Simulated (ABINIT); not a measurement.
Two runs on Selenium (P3_121, 3 atoms a cell).

The structure is trigonal, space group P3_121 (No. 152). Conventional cell: a = 4.366 Å, b = 4.366 Å, c = 4.954 Å, α = 90.00°, β = 90.00°, γ = 120.00°. Nearest to Se lie 2 Se at 2.37 Å.

```cif
data_structure
_symmetry_space_group_name_H-M 'P 1'
_symmetry_Int_Tables_number 1
_cell_length_a 4.3662
_cell_length_b 4.3662
_cell_length_c 4.9536
_cell_angle_alpha 90.000
_cell_angle_beta 90.000
_cell_angle_gamma 120.000
_cell_volume 81.78
loop_
_atom_site_label
_atom_site_type_symbol
_atom_site_fract_x
_atom_site_fract_y
_atom_site_fract_z
_atom_site_occupancy
Se1 Se 0.22540 0.00000 0.33333 1
Se2 Se 0.00000 0.22540 0.66667 1
Se3 Se 0.77460 0.77460 0.00000 1
```

The cell and positions come from the Crystallography Open Database and are kept as given unless a step says otherwise.

The first (ABINIT, G0W0 on PBE, norm-conserving files, 3×3×2 mesh, 111 bands, screening to 106.1 eV, Godby-Needs plasmon pole) moved the gap on the mesh from 1.26 eV to 1.91 eV.

**Question.** What gap does the second give (ABINIT, evGW0 on PBE, norm-conserving files, 3×3×2 mesh, 111 bands, screening to 106.1 eV, Godby-Needs plasmon pole, carried to self-consistency)?

1.98 eV, that is +0.07 eV from the first. Updating the levels in G widens the gap a little.

A denser mesh or path gives a starting gap of 1.03 eV: the GW mesh misses a band edge, so its gaps are not the fundamental one.

The 3×3×2 mesh is coarse for this cell, which bears on the long-range parts of exchange and screening.

Wall times in the study that this comes from, which may hold more runs than are used here (ABINIT, PBE, Se, 3 atoms, cutoff 48 Ha), on shared hosts:

| run | k-mesh | bands | screening cutoff | frequencies | hardware | runs | wall time |
| --- | --- | --- | --- | --- | --- | --- | --- |
| SCF | 3×3×4 | – | – | – | 8 MPI ranks of Arm Neoverse V1 | 1 | 30 s |
| states at fixed density | 3×3×2 | 121 | – | – | 6 MPI ranks of Arm Neoverse V1 | 1 | 32 s |
| screening | 3×3×2 | 111 | 3.9 Ha | plasmon pole | 8 MPI ranks of Arm Neoverse V1 | 1 | 33 s |
| G0W0 self-energy | 3×3×2 | 111 | 3.9 Ha | plasmon pole | 8 MPI ranks of Arm Neoverse V1 | 1 | 5.8 s |
| evGW0 self-energy, one cycle | 3×3×2 | 111 | 3.9 Ha | plasmon pole | 8 MPI ranks of Arm Neoverse V1 | 3 | 28 s each |

Each time is that of one step. Some steps read the files of earlier runs, which need not all be listed here.

[Paths, hosts, dates, memory and timing lines, banners, echoed tables and standing remarks are left out of the program output.]

[Logs are printed without paths, hosts, clocks, repeated set-up lines and the standing remarks that a program may print on its own settings, such as how far it seeks lower states.]

[Runs of the session that timed out or met a known fault of the program may be left out.]

[Hosts, paths, dates, database ids (printed as entryN), source tags and the programs' standing remarks are cut or masked in the printed files.]

[G0W0 gaps are taken among the corrected bands and points alone; a level outside them can change the order at an edge.]

[Where the unnamed code stands beside ABINIT at settings called matched, ABINIT's density can come from a denser mesh and the files from another edition; pairs whose starting gaps differed by over 0.03 eV were left out, so agreement reads better than it is.]
